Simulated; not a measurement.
# Preparing CaF2 (Fm-3m) as a host crystal, part 2 of 2

Aim: the runs on the perfect crystal CaF2 (Fm-3m) that a defect calculation needs first.

Plane-wave PAW DFT, PBEsol; relaxation of the host's cell and atoms; PAW set soft_1 (the session's first sound run).

So far. Step 3 (Dielectric tensors of the host): The electronic dielectric tensor is isotropic, 2.32. The static dielectric tensor is isotropic, 8.08.

## (4) Defect free supercell relaxed in its symmetry

This cell, the one that will hold the defects, is built from the relaxed host. Its coarser k-points can move the atoms a little, so it is relaxed from the symmetric sites, as the reference for the test of stability.

This step: plane-wave PAW DFT, PBEsol; relaxation of the defect-free supercell in its symmetry; PAW set soft_1.

System of this step: CaF2 (Fm-3m). The cell holds 108 atoms: 36 Ca and 72 F. Its edges and angles: a = 11.498 Å, b = 11.498 Å, c = 15.331 Å, α = 60.0°, β = 60.0°, γ = 60.0°.

Contents of pristine.symmetric/input.yaml:

```yaml
crystal:
  lattice:
    - [0.0, 8.130454179, 8.130454179]
    - [8.130454179, 0.0, 8.130454179]
    - [10.840605572, 10.840605572, 0.0]
  atoms:
    - { symbol: Ca, position: [0.0, 0.0, 0.0] }
    - { symbol: F, position: [0.25, 0.25, 0.1875] }
    - { symbol: F, position: [0.0833333333, 0.0833333333, 0.0625] }
    - { symbol: Ca, position: [0.0, 0.0, 0.25] }
    - { symbol: F, position: [0.25, 0.25, 0.4375] }
    - { symbol: F, position: [0.0833333333, 0.0833333333, 0.3125] }
    - { symbol: Ca, position: [0.0, 0.0, 0.5] }
    - { symbol: F, position: [0.25, 0.25, 0.6875] }
    - { symbol: F, position: [0.0833333333, 0.0833333333, 0.5625] }
    - { symbol: Ca, position: [0.0, 0.0, 0.75] }
    - { symbol: F, position: [0.25, 0.25, 0.9375] }
    - { symbol: F, position: [0.0833333333, 0.0833333333, 0.8125] }
    - { symbol: Ca, position: [0.0, 0.3333333333, 0.0] }
    - { symbol: F, position: [0.25, 0.5833333333, 0.1875] }
    - { symbol: F, position: [0.0833333333, 0.4166666667, 0.0625] }
    - { symbol: Ca, position: [0.0, 0.3333333333, 0.25] }
    - { symbol: F, position: [0.25, 0.5833333333, 0.4375] }
    - { symbol: F, position: [0.0833333333, 0.4166666667, 0.3125] }
    - { symbol: Ca, position: [0.0, 0.3333333333, 0.5] }
    - { symbol: F, position: [0.25, 0.5833333333, 0.6875] }
    - { symbol: F, position: [0.0833333333, 0.4166666667, 0.5625] }
    - { symbol: Ca, position: [0.0, 0.3333333333, 0.75] }
    - { symbol: F, position: [0.25, 0.5833333333, 0.9375] }
    - { symbol: F, position: [0.0833333333, 0.4166666667, 0.8125] }
    - { symbol: Ca, position: [0.0, 0.6666666667, 0.0] }
    - { symbol: F, position: [0.25, 0.9166666667, 0.1875] }
    - { symbol: F, position: [0.0833333333, 0.75, 0.0625] }
    - { symbol: Ca, position: [0.0, 0.6666666667, 0.25] }
    - { symbol: F, position: [0.25, 0.9166666667, 0.4375] }
    - { symbol: F, position: [0.0833333333, 0.75, 0.3125] }
[... 72 atom lines left out ...]
    - { symbol: Ca, position: [0.6666666667, 0.6666666667, 0.5] }
    - { symbol: F, position: [0.9166666667, 0.9166666667, 0.6875] }
    - { symbol: F, position: [0.75, 0.75, 0.5625] }
    - { symbol: Ca, position: [0.6666666667, 0.6666666667, 0.75] }
    - { symbol: F, position: [0.9166666667, 0.9166666667, 0.9375] }
    - { symbol: F, position: [0.75, 0.75, 0.8125] }
basis:
  ecutwfc: 420
  xc_grid: 2
hamiltonian:
  xc: pbesol
  pseudopotentials: { kind: paw, paw: { folder: soft_1 }, xc_functional: pbe }
kpoints:
  mp_grid: { grid: [1, 1, 1] }
scf:
  occupations: { method: fermi_dirac, width: 0.01 }
  max_iter: 100
  lower_state_search: "off"
output:
  forces: true
relax:
  f_tol: 0.015
  max_steps: 60
  escape_saddle: false
checkpoint:
  write: "../pristine.symmetric.run"
  compress: false
  write_wavefunctions: false
  write_every: 100000
```

Started as:

```console
$ dft run input.yaml --threads 32 --pin off --max-ram 84787MiB --backend cuda --events-out ev --progress --plain --runs-dir out --max-vram 78GiB
```

Numbers of over 12 decimals in the logs are rounded to 6 here.

The program printed:

```text
[...]
GPU FFT provider: cuFFT
GPU libraries: cuBLAS 13.8.1, cuFFT 12.4.0, cuSOLVER 12.3.2
[...]
Crystal: 108 atoms, lattice volume = 1433.221 Å³
Basis set: ecut = 420 eV, 27931 PW (Γ), exchange–correlation on 160×160×216 points (8 copies of the dense FFT grid, shifted against one another)
Bands: 540, of which v1, the nominal top of the filled ones, is band 432 counted from 1 (431 counted from 0)
Symmetry: 144 space group operations
[...]
k-points: 1
[...]
GPU buffer pool allocated for 691200 grid points (all kernels)
[...]
SCF iter   1: F=—  HF=-122549.195510 eV  |Δ(HF+E_count)|=         —  Δρ=1.73e-1  dr2=4.06e2  Hψ=3234
[...]
SCF iter   9: F=-122432.263627 eV  HF=-122432.263627 eV  |Δ(HF+E_count)|=   2.38e-6  Δρ=1.03e-6  dr2=1.23e-8  Hψ=1386
SCF 1 converged in 9 iterations: F = -122432.263627 eV  dr2 = 1.23e-8
[...]
relax step   1: F+E_penalty+E_count = -122432.26362726 eV  Δ(F+E_penalty+E_count) = +0.000e0 eV  max|allowed force component| = 3.087e-6 eV/Å  Δτ_max = 0.0000 Å  (9 SCF iters, dr2 threshold 5.63e-6 eV, accepted)
[...]
SCF iter   3: F=-122432.263627 eV  HF=-122432.263627 eV  |Δ(HF+E_count)|=   9.39e-9  Δρ=7.97e-7  dr2=2.47e-9  Hψ=1092
SCF 2 converged in 3 iterations: F = -122432.263627 eV  dr2 = 2.47e-9
relax step   2: F+E_penalty+E_count = -122432.26362726 eV  Δ(F+E_penalty+E_count) = -4.016e-9 eV  max|allowed force component| = 2.281e-6 eV/Å  Δτ_max = 0.0000 Å  (3 SCF iters, accepted)
SCF converged after 3 iterations
Free energy (F): -122432.263627 eV
[...]
Internal energy: -122432.263627 eV  (E = F + TS)
E sigma→0 (E₀):  -122432.263627 eV
Fermi energy:    6.997188 eV
[...]
--- Relaxed structure (2 steps of the walk, 2 accepted, 0 SCFs on fresh bases) ---
  F+E_penalty+E_count = -122432.26362726 eV   max|allowed force component| = 2.281e-6 eV/Å
  atoms:
    - { symbol: Ca, position: [0.0, 0.0, 0.0] }
    - { symbol: F, position: [0.25, 0.25, 0.187500] }
    - { symbol: F, position: [0.083333, 0.083333, 0.062500] }
    - { symbol: Ca, position: [0.0, 0.0, 0.25] }
    - { symbol: F, position: [0.25, 0.25, 0.437500] }
    - { symbol: F, position: [0.083333, 0.083333, 0.312500] }
  [... 102 more lines of this table ...]
```

It took 2.4 s on 1 × NVIDIA GB200 with 32 threads of Arm Neoverse V2, shared host; peak memory 1.2 GiB.

The forces vanish from the start, and no atom moves.

## (5) Defect free supercell relaxed from displaced atoms

This step: plane-wave PAW DFT, PBEsol; relaxation of the defect-free supercell from random displacements, a test of the host's stability; PAW set soft_1.

pristine.rattled/input.yaml, as its differences from pristine.symmetric/input.yaml of step 4:

```diff
@@ -59,6 +59,6 @@
   f_tol: 0.015
-  max_steps: 60
-  escape_saddle: false
+  max_steps: 120
+  random_displacement: { amplitude: 0.06, seed: 984 }
 checkpoint:
-  write: "../pristine.symmetric.run"
+  write: "../pristine.rattled.run"
   compress: false
```

The program printed:

```text
[...]
GPU FFT provider: cuFFT
GPU libraries: cuBLAS 13.8.1, cuFFT 12.4.0, cuSOLVER 12.3.2
[...]
Crystal: 108 atoms, lattice volume = 1433.221 Å³
Basis set: ecut = 420 eV, 27931 PW (Γ), exchange–correlation on 160×160×216 points (8 copies of the dense FFT grid, shifted against one another)
Bands: 540, of which v1, the nominal top of the filled ones, is band 432 counted from 1 (431 counted from 0)
Symmetry: 1 space group operations
k-points: 1
[...]
GPU buffer pool allocated for 691200 grid points (all kernels)
[...]
SCF iter   1: F=—  HF=-122548.371788 eV  |Δ(HF+E_count)|=         —  Δρ=1.73e-1  dr2=4.07e2  Hψ=2890
[...]
SCF iter  10: F=-122431.128009 eV  HF=-122431.128008 eV  |Δ(HF+E_count)|=   4.09e-7  Δρ=7.64e-6  dr2=3.83e-7  Hψ=1820
SCF 1 converged in 10 iterations: F = -122431.128009 eV  dr2 = 3.83e-7
[...]
relax step   1: F+E_penalty+E_count = -122431.12800906 eV  Δ(F+E_penalty+E_count) = +0.000e0 eV  max|allowed force component| = 7.845e-1 eV/Å  Δτ_max = 0.0000 Å  (10 SCF iters, dr2 threshold 5.63e-6 eV, accepted)
[...]
relax step   2: F+E_penalty+E_count = -122431.96561320 eV  Δ(F+E_penalty+E_count) = -8.376e-1 eV  max|allowed force component| = 3.566e-1 eV/Å  Δτ_max = 0.1138 Å  (7 SCF iters, dr2 threshold 3.85e-5 eV, accepted)
relax step   3: F+E_penalty+E_count = -122432.26337577 eV  Δ(F+E_penalty+E_count) = -2.978e-1 eV  max|allowed force component| = 7.244e-3 eV/Å  Δτ_max = 0.0699 Å  (6 SCF iters, dr2 threshold 7.95e-6 eV, accepted)
[...]
SCF iter   4: F=-122432.263377 eV  HF=-122432.263377 eV  |Δ(HF+E_count)|=   5.56e-7  Δρ=2.23e-6  dr2=4.68e-8  Hψ=1734
SCF 4 converged in 4 iterations: F = -122432.263377 eV  dr2 = 4.68e-8
relax step   4: F+E_penalty+E_count = -122432.26337675 eV  Δ(F+E_penalty+E_count) = -9.803e-7 eV  max|allowed force component| = 7.178e-3 eV/Å  Δτ_max = 0.0000 Å  (4 SCF iters, accepted)
SCF converged after 4 iterations
Free energy (F): -122432.263377 eV
[...]
Internal energy: -122432.263377 eV  (E = F + TS)
E sigma→0 (E₀):  -122432.263377 eV
Fermi energy:    6.997203 eV
[...]
--- Forces (eV/Å), atoms counted from 1 ---
  atom   1  Ca     0.00267910     0.00188266     0.00030518
  atom   2  F      0.00030079    -0.00310139    -0.00060973
  atom   3  F     -0.00196825    -0.00034860     0.00000900
  atom   4  Ca    -0.00020584    -0.00162300     0.00282082
  atom   5  F     -0.00027514     0.00060806    -0.00319216
  atom   6  F      0.00502793     0.00481504    -0.00478024
  [... 102 more lines of this table ...]
  max |Σ_I F_I| component: 5.41e-5 eV/Å
--- Relaxed structure (4 steps of the walk, 4 accepted, 0 SCFs on fresh bases) ---
  F+E_penalty+E_count = -122432.26337675 eV   max|allowed force component| = 7.178e-3 eV/Å
  atoms:
    - { symbol: Ca, position: [0.000433, -0.000304, -0.000264] }
    - { symbol: F, position: [0.250520, 0.249748, 0.187229] }
    - { symbol: F, position: [0.083742, 0.083076, 0.062345] }
    - { symbol: Ca, position: [0.000395, -0.000323, 0.249778] }
    - { symbol: F, position: [0.250494, 0.249808, 0.437236] }
    - { symbol: F, position: [0.083907, 0.083109, 0.311987] }
  [... 102 more lines of this table ...]
```

Run time: 4.1 s. Hardware: 1 × NVIDIA GB200 with 32 threads; peak memory 1.1 GiB.

Step by step:

```
step  energy less that of the first step (eV)  largest force component (eV/Å)
   1                                   0.0000                          0.7845
   2                                  -0.8376                          0.3566
   3                                  -1.1354                          0.0072
   4                                  -1.1354                          0.0072
```

The relaxation ends 11 meV an atom lower than the displaced start, with a largest force component of 0.0072 eV/Å.

## (6) Host on a dense mesh

This step: plane-wave PAW DFT, PBEsol; single point of the defect-free host, a test of the k-point sampling; PAW set soft_1.

System of this step: CaF2 (Fm-3m). Symmetry: Fm-3m, No. 225, cubic system. Conventional cell: a = 5.420 Å, b = 5.420 Å, c = 5.420 Å, α = 90.00°, β = 90.00°, γ = 90.00°. Nearest to Ca lie 8 F at 2.35 Å. Nearest to F lie 4 Ca at 2.35 Å. Farther neighbours and most contacts between anions are not listed.

Contents of dense/input.yaml:

```yaml
crystal:
  lattice:
    - [0.0, 2.710151393, 2.710151393]
    - [2.710151393, 0.0, 2.710151393]
    - [2.710151393, 2.710151393, 0.0]
  atoms:
    - { symbol: Ca, position: [0.0, 0.0, 0.0] }
    - { symbol: F, position: [0.75, 0.75, 0.75] }
    - { symbol: F, position: [0.25, 0.25, 0.25] }
basis:
  ecutwfc: 420
  xc_grid: 2
hamiltonian:
  xc: pbesol
  pseudopotentials: { kind: paw, paw: { folder: soft_1 }, xc_functional: pbe }
kpoints:
  mp_grid: { grid: [9, 9, 9] }
scf:
  occupations: { method: fermi_dirac, width: 0.01 }
  max_iter: 100
  lower_state_search: "off"
checkpoint:
  write: "../dense.run"
  compress: false
  write_wavefunctions: false
  write_every: 100000
```

The program printed:

```text
[...]
GPU FFT provider: cuFFT
GPU libraries: cuBLAS 13.8.1, cuFFT 12.4.0, cuSOLVER 12.3.2
[...]
Crystal: 3 atoms, lattice volume = 39.812 Å³
Basis set: ecut = 420 eV, 749 PW (Γ), exchange–correlation on 54×54×54 points (8 copies of the dense FFT grid, shifted against one another)
Bands: 16, of which v1, the nominal top of the filled ones, is band 12 counted from 1 (11 counted from 0)
Symmetry: 48 space group operations
[...]
k-points: 35 of 729
[...]
GPU buffer pool allocated for 19683 grid points (all kernels)
[...]
SCF iter   1: F=—  HF=-3404.145980 eV  |Δ(HF+E_count)|=         —  Δρ=1.73e-1  dr2=1.13e1  Hψ=3545
[...]
SCF iter   7: F=-3400.897141 eV  HF=-3400.897141 eV  |Δ(HF+E_count)|=   1.57e-7  Δρ=7.72e-6  dr2=2.75e-8  Hψ=1217
SCF 1 converged in 7 iterations: F = -3400.897141 eV  dr2 = 2.75e-8
[...]
SCF converged after 7 iterations
Free energy (F): -3400.897141 eV
[...]
Internal energy: -3400.897141 eV  (E = F + TS)
E sigma→0 (E₀):  -3400.897141 eV
Fermi energy:    7.066632 eV
[...]
```

Elapsed: 1.1 s, on 1 × NVIDIA GB200 with 32 threads; peak memory 0.88 GiB.

## (7) Defect free supercell at the zone centre

The supercell is run at the zone centre, to see how far that sampling misses the dense mesh.

System of this step: CaF2 (Fm-3m). The cell holds 108 atoms: 36 Ca and 72 F. Its edges and angles: a = 11.498 Å, b = 11.498 Å, c = 15.331 Å, α = 60.0°, β = 60.0°, γ = 60.0°.

pristine.sampling_gamma/input.yaml, as its differences from pristine.rattled/input.yaml of step 5:

```diff
@@ -55,10 +55,4 @@
   lower_state_search: "off"
-output:
-  forces: true
-relax:
-  f_tol: 0.015
-  max_steps: 120
-  random_displacement: { amplitude: 0.06, seed: 984 }
 checkpoint:
-  write: "../pristine.rattled.run"
+  write: "../pristine.sampling_gamma.run"
   compress: false
```

The program printed:

```text
[...]
GPU FFT provider: cuFFT
GPU libraries: cuBLAS 13.8.1, cuFFT 12.4.0, cuSOLVER 12.3.2
[...]
Crystal: 108 atoms, lattice volume = 1433.221 Å³
Basis set: ecut = 420 eV, 27931 PW (Γ), exchange–correlation on 160×160×216 points (8 copies of the dense FFT grid, shifted against one another)
Bands: 540, of which v1, the nominal top of the filled ones, is band 432 counted from 1 (431 counted from 0)
Symmetry: 144 space group operations
[...]
k-points: 1
[...]
GPU buffer pool allocated for 691200 grid points (all kernels)
[...]
SCF iter   1: F=—  HF=-122549.195543 eV  |Δ(HF+E_count)|=         —  Δρ=1.73e-1  dr2=4.06e2  Hψ=3233
[...]
SCF iter   6: F=—  HF=-122432.254265 eV  |Δ(HF+E_count)|=   7.15e-2  Δρ=3.54e-4  dr2=2.12e-3  Hψ=1265
automatic band count: iteration 6 solves 500 bands in place of 540: the levels show a gap, and the empty bands left out lie too high to hold charge; the band table lists the bands solved (type scf.n_extra_bands for more)
SCF iter   7: F=—  HF=-122432.260779 eV  |Δ(HF+E_count)|=   6.51e-3  Δρ=5.42e-5  dr2=3.40e-5  Hψ=853
[...]
SCF iter   9: F=-122432.263627 eV  HF=-122432.263627 eV  |Δ(HF+E_count)|=   2.29e-6  Δρ=1.02e-6  dr2=1.26e-8  Hψ=1152
SCF 1 converged in 9 iterations: F = -122432.263627 eV  dr2 = 1.26e-8
[...]
SCF converged after 9 iterations
Free energy (F): -122432.263627 eV
[...]
Internal energy: -122432.263627 eV  (E = F + TS)
E sigma→0 (E₀):  -122432.263627 eV
Fermi energy:    6.997172 eV
[...]
```

Elapsed: 1.9 s, on 1 × NVIDIA GB200 with 32 threads; peak memory 1.2 GiB; 3.8 s of CPU time.

## (8) What came out

```yaml
primitive_cell_vectors_lengths: 3.833, 3.833, 3.833 Å
electronic_dielectric_constant: 2.32
static_dielectric_constant: 8.08
gap_on_the_k_mesh_of_the_response_run_pbesol: 7.25 eV
supercell_relaxed_in_its_symmetry_less_the_displaced_and_relaxed_one: 0.000 eV
energy_an_atom_at_the_zone_centre_alone_less_that_on_the_dense_mesh: 0.000 eV
```

**Reading.** Step 5: The energy fell by 1.135 eV from the randomly displaced start; the atoms end within 0.005 Å of the sites as typed, once the mean shift is taken out. The displaced cell ends within 0.01 eV of the symmetric one relaxed in its symmetry, so no lower structure shows in this supercell. The k-mesh can miss the band edges, so this gap is an upper bound at this level. All at zero temperature.

Computed beside measured:

| quantity | measured | PBEsol |
| --- | --- | --- |
| static dielectric constant (mean of the tensor) | 6.505 | 8.08 (+24.3 %) |

Measured values from arxiv:1209.0110 (2012).

How well it matches: The static dielectric constant is off by +24.3 %: fair agreement. The grades are ours: good and fair within 10 and 25 % for the static dielectric constant. For static dielectric constant the calculation has a static lattice, without zero-point motion or thermal expansion (measured at up to 81 K).

[Logs are printed without paths, hosts, clocks, repeated set-up lines and the standing remarks that a program may print on its own settings, such as how far it seeks lower states.]

[Hosts, paths, dates, database ids (printed as entryN), source tags and the programs' standing remarks are cut or masked in the printed files.]

[Runs of the host that timed out are not shown.]

[For some hosts the program warned that the k-mesh of the response run may be too coarse for force constants and the static dielectric constant; such warnings are not always shown.]
